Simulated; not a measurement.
# Si_i (4-fold void) in SiC (P6_3mc), charge 0

How does the lattice of SiC (P6_3mc) respond to Si_i (4-fold void) at charge 0, and which states lie at the filling edge? The model is a cell of 108 host atoms with 1 Si put in.

Program: an electronic-structure code. Level of theory: plane-wave PAW DFT, r2SCAN and PBEsol; relaxation and single points of a defect supercell. Results are calculated unless marked as measured.

### Step 1. The starting structure

The cell holds 109 atoms: 55 Si and 54 C. Cell: a = 9.236 Å, b = 9.236 Å, c = 15.108 Å, α = 90.0°, β = 90.0°, γ = 120.0°. It derives from SiC (space group P6_3mc). Nearest the centre at fractional (0.667, 0.667, 0.125): Si109 at 0.00 Å, Si100 at 1.89 Å, Si88 at 1.89 Å, Si52 at 1.89 Å, Si102 at 1.89 Å, C108 at 2.18 Å, C96 at 2.18 Å, C60 at 2.18 Å.

Known beforehand: the electronic dielectric constant, (7.09, 7.09, 7.35), and the static one, (10.43, 10.43, 10.95), computed on the host (DFPT, PBEsol, on the r2SCAN cell), and a cell off the functional's own equilibrium shifts the ionic part.

The cell's shortest repeat is 9.2 Å.

### Step 2. Relaxation, r2SCAN

Each atom starts 0.05 Å or so off its site in a random direction: a symmetric start keeps its symmetry, and would miss off-centre moves and Jahn–Teller distortions. Forces are taken at one point at (¼, ¼, ¼).

File q0.relax/input.yaml:

```yaml
crystal:
  lattice:
    - [3.07866498, 0.0, 0.0]
    - [-1.53933249, 2.66620208, 0.0]
    - [0.0, 0.0, 15.1078644]
  atoms:
    - { symbol: Si, position: [0.33333333, 0.66666667, 0.8329854] }
    - { symbol: Si, position: [0.66666667, 0.33333333, 0.3329854] }
    - { symbol: Si, position: [0.66666667, 0.33333333, 0.66650102] }
    - { symbol: Si, position: [0.33333333, 0.66666667, 0.16650102] }
    - { symbol: Si, position: [0.0, 0.0, 0.49972248] }
    - { symbol: Si, position: [0.0, 0.0, 0.99972248] }
    - { symbol: C, position: [0.0, 0.0, 0.87436694] }
    - { symbol: C, position: [0.0, 0.0, 0.37436694] }
    - { symbol: C, position: [0.33333333, 0.66666667, 0.70799668] }
    - { symbol: C, position: [0.66666667, 0.33333333, 0.20799668] }
    - { symbol: C, position: [0.66666667, 0.33333333, 0.54152848] }
    - { symbol: C, position: [0.33333333, 0.66666667, 0.04152848] }
  supercell: [3, 3, 1]
  defects:
    - { interstitial: { symbol: Si, position: [0.666667, 0.666667, 0.124613] } }
basis:
  ecutwfc: 500
  xc_grid: 2
hamiltonian:
  xc: r2scan
  pseudopotentials: { kind: paw, paw: { folder: soft_1 } }
kpoints:
  mp_grid: { grid: [1, 1, 1], shift: [0.25, 0.25, 0.25] }
scf:
  occupations: { method: fixed }
  max_iter: 60
output:
  forces: true
  charged_corrections:
    epsilon: [7.09, 7.09, 7.35]
    static_epsilon: [10.43, 10.43, 10.95]
relax:
  f_tol: 0.02
  max_steps: 80
  random_displacement: { amplitude: 0.05, seed: 2393 }
checkpoint:
  write: "../q0.relax.run"
  compress: false
  write_wavefunctions: true
  write_every: 100000
```

On the command line:

```bash
$ dft run input.yaml --threads 4 --pin off --max-ram 15073MiB --backend cpu --events-out ev --progress --plain --runs-dir out
```

Numbers of over 12 decimals in the logs are rounded to 6 here.

What it wrote:

```text
[... repeated set-up lines and file paths are left out, and long positions are rounded to six places ...]
Engine: dft, aarch64-unknown-linux-gnu
Pseudopotentials: kind: paw
Pseudopotential: Si, paw, valence charge 4, recommended cutoff 500 eV (meta_gga), soft_1/Si.paw
Pseudopotential: C, paw, valence charge 4, recommended cutoff 500 eV (meta_gga), soft_1/C.paw
Functional definition: r2SCAN
  parameter k0 = 0.174
  parameter k1 = 0.065
  parameter a1 = 4.9479
  exchange = r2scan_x(k0 = k0, k1 = k1, a1 = a1)
  correlation = r2scan_c
Crystal: 109 atoms, lattice volume = 1116.095 Å³
Basis set: ecut = 500 eV, 28399 PW (Γ), exchange–correlation on 144×144×240 points (8 copies of the dense FFT grid, shifted against one another)
Bands: 327, of which v1, the nominal top of the filled ones, is band 218 counted from 1 (217 counted from 0)
Symmetry: 1 space group operations
k-points: 1
Non-local potential: Si, projectors of the file, l = 0: 2, l = 1: 2, l = 2: 1
Non-local potential: C, projectors of the file, l = 0: 2, l = 1: 2, l = 2: 1
PAW form: soft (Blöchl's): semilocal exchange-correlation on the pseudo side does not see the compensation charge
PAW frozen core: Si, regenerated for the run's functional (the file was generated under x = pbe(κ = 0.804, μ = 0.219515), c = pbe(β = 0.066725))
PAW frozen core: C, regenerated for the run's functional (the file was generated under x = pbe(κ = 0.804, μ = 0.219515), c = pbe(β = 0.066725))
PAW one-centre angular grid: Si, 302 points (default); XC on 160 Gauss nodes
PAW one-centre angular grid: C, 302 points (default); XC on 219 of its mesh's 2255 points in the sphere
Initial density: superposition of atomic densities (chi_scale 0.1, normalization cell, long waves kept (reshape's long-wave potential 0.13 eV rms))
Initial wavefunctions: pseudopotential atomic-orbital guess
Functional: x = r2scan, c = r2scan; τ floored in thin density (d = 2e-4 eV/Å³)
SCF iter   1: F=—  HF=-48810.047147 eV  |F-HF|=—  |Δ(HF+E_count)|=         —  Δρ=1.32e-1  dr2=2.43e2  dr2_τ=2.74e1  ethr=3.10e-3  ⟨swp⟩=6.0  Hψ=1124  notcnv=0  defer=107
preconditioner: auto → Resta (q_TF=auto, 2.333 Å⁻¹)  ε∞=3.9  [insulator: Δε(μ)=0.296 eV  Ē_g=13.629 eV  n_scr=244 (ndim 8)  ℏωp=23.2 eV  f_vac=0.000  ε∞_Penn≈3.9]
SCF iter   2: F=—  HF=-48750.373996 eV  |F-HF|=—  |Δ(HF+E_count)|=    5.97e1  Δρ=4.92e-2  dr2=2.58e1  dr2_τ=2.75e0  ethr=3.10e-3  ⟨swp⟩=4.0  Hψ=689  notcnv=0  defer=104
SCF iter   3: F=—  HF=-48752.016126 eV  |F-HF|=—  |Δ(HF+E_count)|=    1.64e0  Δρ=2.16e-2  dr2=5.54e0  dr2_τ=1.94e-1  ethr=3.10e-3  ⟨swp⟩=3.0  Hψ=442  notcnv=0  defer=103
SCF iter   4: F=—  HF=-48752.451903 eV  |F-HF|=—  |Δ(HF+E_count)|=   4.36e-1  Δρ=9.98e-3  dr2=2.16e0  dr2_τ=7.39e-2  ethr=1.27e-3  ⟨swp⟩=3.0  Hψ=348  notcnv=0  defer=104
SCF iter   5: F=—  HF=-48752.285581 eV  |F-HF|=—  |Δ(HF+E_count)|=   1.66e-1  Δρ=4.13e-3  dr2=3.16e-1  dr2_τ=7.13e-3  ethr=4.97e-4  ⟨swp⟩=5.0  Hψ=397  notcnv=0  defer=106
SCF iter   6: F=—  HF=-48752.250349 eV  |F-HF|=—  |Δ(HF+E_count)|=   3.52e-2  Δρ=1.62e-3  dr2=4.47e-2  dr2_τ=7.93e-4  ethr=7.25e-5  ⟨swp⟩=3.0  Hψ=341  notcnv=0  defer=107
SCF iter   7: F=—  HF=-48752.249592 eV  |F-HF|=—  |Δ(HF+E_count)|=   7.57e-4  Δρ=8.98e-4  dr2=2.01e-2  dr2_τ=4.62e-4  ethr=1.03e-5  ⟨swp⟩=4.0  Hψ=450  notcnv=0  defer=107
SCF iter   8: F=—  HF=-48752.247918 eV  |F-HF|=—  |Δ(HF+E_count)|=   1.67e-3  Δρ=3.04e-4  dr2=2.20e-3  dr2_τ=3.80e-5  ethr=4.61e-6  ⟨swp⟩=3.0  Hψ=230  notcnv=0  defer=107
SCF iter   9: F=—  HF=-48752.247288 eV  |F-HF|=—  |Δ(HF+E_count)|=   6.30e-4  Δρ=1.05e-4  dr2=2.74e-4  dr2_τ=5.27e-6  ethr=5.05e-7  ⟨swp⟩=2.0  Hψ=491  notcnv=0  defer=107
SCF iter  10: F=—  HF=-48752.247259 eV  |F-HF|=—  |Δ(HF+E_count)|=   2.87e-5  Δρ=3.20e-5  dr2=2.46e-5  dr2_τ=7.70e-7  ethr=6.27e-8  ⟨swp⟩=3.0  Hψ=389  notcnv=0  defer=107
SCF iter  11: F=-48752.247257 eV  HF=-48752.247258 eV  |F-HF|=8.38e-7  |Δ(HF+E_count)|=   1.26e-6  Δρ=8.95e-6  dr2=1.41e-6  dr2_τ=9.87e-8  ethr=2.29e-9  ⟨swp⟩=5.0  Hψ=987  notcnv=0
SCF 1 converged in 11 iterations: F = -48752.247257 eV  dr2 = 1.41e-6
  greatest PAW one-centre occupation: 0.871 electrons in one spin orbital (limit 2), on the Si atom at site 108 (counted from 0), in its partial waves of l = 0
relax step   1: F+E_penalty+E_count = -48752.24725719 eV  Δ(F+E_penalty+E_count) = +0.000e0 eV  max|allowed force component| = 1.344e1 eV/Å  Δτ_max = 0.0000 Å  (11 SCF iters, dr2 threshold 1.00e-5 eV, accepted)
[... the SCF cycles and remarks between the steps are left out from here to the last step ...]
relax step   2: F+E_penalty+E_count = -48760.49770730 eV  Δ(F+E_penalty+E_count) = -8.250e0 eV  max|allowed force component| = 4.686e0 eV/Å  Δτ_max = 0.1997 Å  (6 SCF iters, dr2 threshold 1.00e-4 eV, accepted)
relax step   3: F+E_penalty+E_count = -48762.50331084 eV  Δ(F+E_penalty+E_count) = -2.006e0 eV  max|allowed force component| = 1.042e0 eV/Å  Δτ_max = 0.2000 Å  (6 SCF iters, dr2 threshold 1.00e-4 eV, accepted)
relax step   4: F+E_penalty+E_count = -48762.95407785 eV  Δ(F+E_penalty+E_count) = -4.508e-1 eV  max|allowed force component| = 1.098e0 eV/Å  Δτ_max = 0.2000 Å  (6 SCF iters, dr2 threshold 6.79e-5 eV, accepted)
relax step   5: F+E_penalty+E_count = -48763.21878181 eV  Δ(F+E_penalty+E_count) = -2.647e-1 eV  max|allowed force component| = 1.487e0 eV/Å  Δτ_max = 0.1954 Å  (6 SCF iters, dr2 threshold 7.53e-5 eV, accepted)
relax step   6: F+E_penalty+E_count = -48763.49004590 eV  Δ(F+E_penalty+E_count) = -2.713e-1 eV  max|allowed force component| = 1.832e0 eV/Å  Δτ_max = 0.0833 Å  (5 SCF iters, dr2 threshold 1.00e-4 eV, accepted)
relax step   7: F+E_penalty+E_count = -48764.04347946 eV  Δ(F+E_penalty+E_count) = -5.534e-1 eV  max|allowed force component| = 1.453e0 eV/Å  Δτ_max = 0.1952 Å  (6 SCF iters, dr2 threshold 1.00e-4 eV, accepted)
relax step   8: F+E_penalty+E_count = -48764.23304234 eV  Δ(F+E_penalty+E_count) = -1.896e-1 eV  max|allowed force component| = 1.446e0 eV/Å  Δτ_max = 0.1964 Å  (6 SCF iters, dr2 threshold 1.00e-4 eV, accepted)
relax step   9: F+E_penalty+E_count = -48764.70736557 eV  Δ(F+E_penalty+E_count) = -4.743e-1 eV  max|allowed force component| = 1.311e0 eV/Å  Δτ_max = 0.2000 Å  (6 SCF iters, dr2 threshold 1.00e-4 eV, accepted)
relax step  10: F+E_penalty+E_count = -48764.96759741 eV  Δ(F+E_penalty+E_count) = -2.602e-1 eV  max|allowed force component| = 5.734e-1 eV/Å  Δτ_max = 0.2000 Å  (5 SCF iters, dr2 threshold 1.00e-4 eV, accepted)
relax step  11: F+E_penalty+E_count = -48764.99801775 eV  Δ(F+E_penalty+E_count) = -3.042e-2 eV  max|allowed force component| = 9.660e-2 eV/Å  Δτ_max = 0.0420 Å  (4 SCF iters, dr2 threshold 6.29e-5 eV, accepted)
relax step  12: F+E_penalty+E_count = -48764.99875133 eV  Δ(F+E_penalty+E_count) = -7.336e-4 eV  max|allowed force component| = 5.385e-2 eV/Å  Δτ_max = 0.0132 Å  (5 SCF iters, dr2 threshold 5.83e-7 eV, accepted)
SCF iter   1: F=—  HF=-48765.001450 eV  |F-HF|=—  |Δ(HF+E_count)|=         —  Δρ=3.72e-4  dr2=2.14e-3  dr2_τ=1.72e-3  ethr=5.51e-6  ⟨swp⟩=5.0  Hψ=626  notcnv=0  defer=107
SCF iter   2: F=—  HF=-48765.001169 eV  |F-HF|=—  |Δ(HF+E_count)|=   2.81e-4  Δρ=2.05e-4  dr2=4.75e-4  dr2_τ=2.56e-6  ethr=4.90e-7  ⟨swp⟩=2.0  Hψ=499  notcnv=0  defer=107
SCF iter   3: F=—  HF=-48765.001064 eV  |F-HF|=—  |Δ(HF+E_count)|=   1.05e-4  Δρ=3.47e-5  dr2=1.46e-5  dr2_τ=1.13e-6  ethr=1.09e-7  ⟨swp⟩=2.0  Hψ=440  notcnv=0  defer=106
SCF iter   4: F=—  HF=-48765.000596 eV  |F-HF|=—  |Δ(HF+E_count)|=   4.68e-4  Δρ=1.18e-5  dr2=1.15e-6  dr2_τ=6.16e-8  ethr=3.35e-9  ⟨swp⟩=2.0  Hψ=386  notcnv=0  defer=105
SCF iter   5: F=—  HF=-48765.000596 eV  |F-HF|=—  |Δ(HF+E_count)|=   4.75e-7  Δρ=3.24e-6  dr2=2.04e-7  dr2_τ=1.47e-8  ethr=2.29e-11  ⟨swp⟩=5.0  Hψ=1149  notcnv=0
SCF iter   6: F=-48765.000596 eV  HF=-48765.000596 eV  |F-HF|=4.66e-10  |Δ(HF+E_count)|=   2.71e-9  Δρ=5.66e-7  dr2=3.57e-9  dr2_τ=3.60e-10  ethr=2.29e-11  ⟨swp⟩=5.0  Hψ=933  notcnv=0
SCF 13 converged in 6 iterations: F = -48765.000596 eV  dr2 = 3.57e-9
relax step  13: F+E_penalty+E_count = -48765.00059614 eV  Δ(F+E_penalty+E_count) = -1.845e-3 eV  max|allowed force component| = 1.863e-2 eV/Å  Δτ_max = 0.0055 Å  (6 SCF iters, accepted)
NSCF: frozen V_eff on 1 k-points
the band table was solved once a step of the walk had ended and its energy, with any forces and stress, was formed, with the checks that follow a solve (1733 applications of the Hamiltonian). They found nothing against the state; [...]
iter 1 solved again at ethr=1.00e-12 eV; its pass at ethr=3.10e-3 eV (dr2=3.58e-9 eV) is discarded
SCF iter   1: F=—  HF=-48765.000596 eV  |F-HF|=—  |Δ(HF+E_count)|=         —  Δρ=5.66e-7  dr2=3.58e-9  dr2_τ=3.59e-10  ethr=1.00e-12  ⟨swp⟩=2.0  Hψ=1033  notcnv=0
SCF iter   2: F=-48765.000596 eV  HF=-48765.000596 eV  |F-HF|=7.64e-10  |Δ(HF+E_count)|=  8.00e-10  Δρ=3.15e-7  dr2=8.75e-10  dr2_τ=3.22e-11  ethr=1.00e-12  ⟨swp⟩=3.0  Hψ=712  notcnv=0
SCF 14 converged in 2 iterations: F = -48765.000596 eV  dr2 = 8.75e-10
NSCF: frozen V_eff on 1 k-points
the band table was solved once a step of the walk had ended and its energy, with any forces and stress, was formed, with the checks that follow a solve (1064 applications of the Hamiltonian). They found nothing against the state; [...]
SCF converged after 2 iterations
Free energy (F): -48765.000596 eV
Harris-Foulkes:  -48765.000596 eV  (|F-HF|=7.64e-10)
Internal energy: -48765.000596 eV  (E = F + TS)
E sigma→0 (E₀):  -48765.000596 eV
Fermi energy:    11.110495 eV
--- Per-component energies (eV) ---
  E_band       = 1437.731864
  E_kinetic    = 7286.724472
  E_local      = -5120.540532  (includes V_loc(G=0)·N_el)
  E_nonlocal   = 2407.929649
  E_hartree    = 1751.970246
  E_xc         = -5543.425556
  E_vxc        = -6432.064632  (∫ρ·V_xc dr)
  E_paw        = -33994.128556  (= ΣΔE_a)
  E_vpaw       = -507.637930  (= ΣTr[D̂ρ^β])
  E_aug_tail   = 0.000818  (compensation charges beyond the density's cutoff)
  E_vtau       = 299.379513  (kinetic-family band-sum trace: ∫τ·v_τ [+ j·A + Jᵃ·Aᵃ] dr)
  E_ewald      = -15547.989526
  E_core_change = -5.541610  (= ΣΔE_core)
  E_smearing   = -0.000000  (= −TS)
  E_closure    = -0.000000  (closes the sum)
  Σ components = -48765.000596   (vs F -48765.000596, Δ=0.00e0)
--- Forces (eV/Å), atoms counted from 1 ---
  atom   1  Si     0.00369610     0.00580389     0.00039187
  atom   2  Si     0.00481264     0.00118324    -0.00114463
  [... 49 atoms left out ...]
  atom  52  Si     0.01354854    -0.01147225    -0.00309523
  [... 7 atoms left out ...]
  atom  60  C     -0.00842324    -0.00300017     0.00598057
  [... 9 atoms left out ...]
  atom  70  C     -0.01023981     0.00811957     0.00788382
  [... 17 atoms left out ...]
  atom  88  Si    -0.00204988     0.00028357    -0.00767814
  [... 7 atoms left out ...]
  atom  96  C     -0.00373452    -0.00009986     0.00663879
  [... 3 atoms left out ...]
  atom 100  Si     0.00170959    -0.00111012     0.00345192
  [... 1 atom left out ...]
  atom 102  Si     0.00032515    -0.01055882    -0.01030393
  [... 3 atoms left out ...]
  atom 106  C      0.00079218     0.00518819     0.00257853
  [... 1 atom left out ...]
  atom 108  C      0.00190002     0.01021360    -0.00280472
  atom 109  Si    -0.00108961    -0.01865125    -0.00606096
  max |Σ_I F_I| component: 1.49e-2 eV/Å
--- Band table (eV) ---
  k-point 0: bands = ["-6.6917", "-6.1777", "-6.0073", "-5.8857", [... 319 left out ...] "18.2258", "18.2721", "18.2988", "18.3189"]
--- Relaxed structure (13 steps of the walk, 13 accepted, 0 SCFs on fresh bases) ---
  F+E_penalty+E_count = -48765.00059614 eV   max|allowed force component| = 1.863e-2 eV/Å
  atoms:
    - { symbol: Si, position: [0.115116, 0.224216, 0.831939] }
    - { symbol: Si, position: [0.223410, 0.111582, 0.332293] }
    [... 49 atoms left out ...]
    - { symbol: Si, position: [0.354639, 0.597584, 0.149863] }
    [... 7 atoms left out ...]
    - { symbol: C, position: [0.447480, 0.558693, 0.039514] }
    [... 9 atoms left out ...]
    - { symbol: C, position: [0.557186, 0.777600, 0.208069] }
    [... 17 atoms left out ...]
    - { symbol: Si, position: [0.797549, 0.555633, 0.166242] }
    [... 7 atoms left out ...]
    - { symbol: C, position: [0.785910, 0.554892, 0.039234] }
    [... 3 atoms left out ...]
    - { symbol: Si, position: [0.784805, 0.886157, 0.162577] }
    [... 1 atom left out ...]
    - { symbol: Si, position: [0.678795, 0.673075, 0.999848] }
    [... 3 atoms left out ...]
    - { symbol: C, position: [0.898900, 0.779695, 0.209809] }
    [... 1 atom left out ...]
    - { symbol: C, position: [0.785586, 0.896867, 0.037695] }
    - { symbol: Si, position: [0.582305, 0.599999, 0.149848] }
```

Wall time 5.2 min (4 threads of Arm Neoverse V2, shared host); peak memory 3 GiB.

The steps of the relaxation:

```
step  energy less that of the first step (eV)  largest force component (eV/Å)
   1                                   0.0000                         13.4376
   2                                  -8.2504                          4.6862
   3                                 -10.2561                          1.0420
   4                                 -10.7068                          1.0979
   5                                 -10.9715                          1.4871
   6                                 -11.2428                          1.8323
   7                                 -11.7962                          1.4526
   8                                 -11.9858                          1.4463
   9                                 -12.4601                          1.3106
  10                                 -12.7203                          0.5734
  11                                 -12.7508                          0.0966
  12                                 -12.7515                          0.0538
  13                                 -12.7533                          0.0186
```

The atoms that moved most (Å, from the sites as typed, ahead of the random displacement, the mean shift of all atoms taken out):

```
 atom      dx      dy      dz  length
 Si52  -1.028   0.338  -0.245   1.109
Si109  -0.475  -0.532   0.388   0.812
  C58   0.200  -0.086   0.074   0.230
  C22  -0.179  -0.096   0.075   0.217
 Si88   0.178   0.002   0.002   0.178
 Si16  -0.146  -0.001  -0.002   0.146
Si102   0.078   0.053   0.008   0.095
Si100   0.073  -0.020  -0.053   0.093
```

The largest force component ends at 0.0186 eV/Å, within the tolerance of 0.02 eV/Å. The energy fell by 12.75 eV, counted from the randomly displaced start.

Neighbours of Si109 at the end:

```
 atom  distance (Å)
  C58         1.767
  C70         1.975
  C60         2.000
 Si52         2.092
 Si88         2.235
Si100         2.362
Si102         2.405
 C106         2.697
  C96         2.699
```

Among the bonds that opened: Si52–C58 1.88 to 3.20 Å.

Among the atoms that came to bonding distance: Si52–Si16 2.24 Å (from 3.08); Si64–Si52 2.38 Å (from 3.08); Si52–Si66 2.41 Å (from 3.08).

(Continued in part 2 of 2.)

[Logs are printed without paths, hosts, clocks, repeated set-up lines and the standing remarks that a program may print on its own settings, such as how far it seeks lower states.]

[Hosts, paths, dates, database ids (printed as entryN), source tags and the programs' standing remarks are cut or masked in the printed files.]

[A defect's name tells the site on which it was built; relaxed atoms can leave that site.]

[For some hosts the program warned that the k-mesh of the response run may be too coarse for force constants and the static dielectric constant; such warnings are not shown here.]
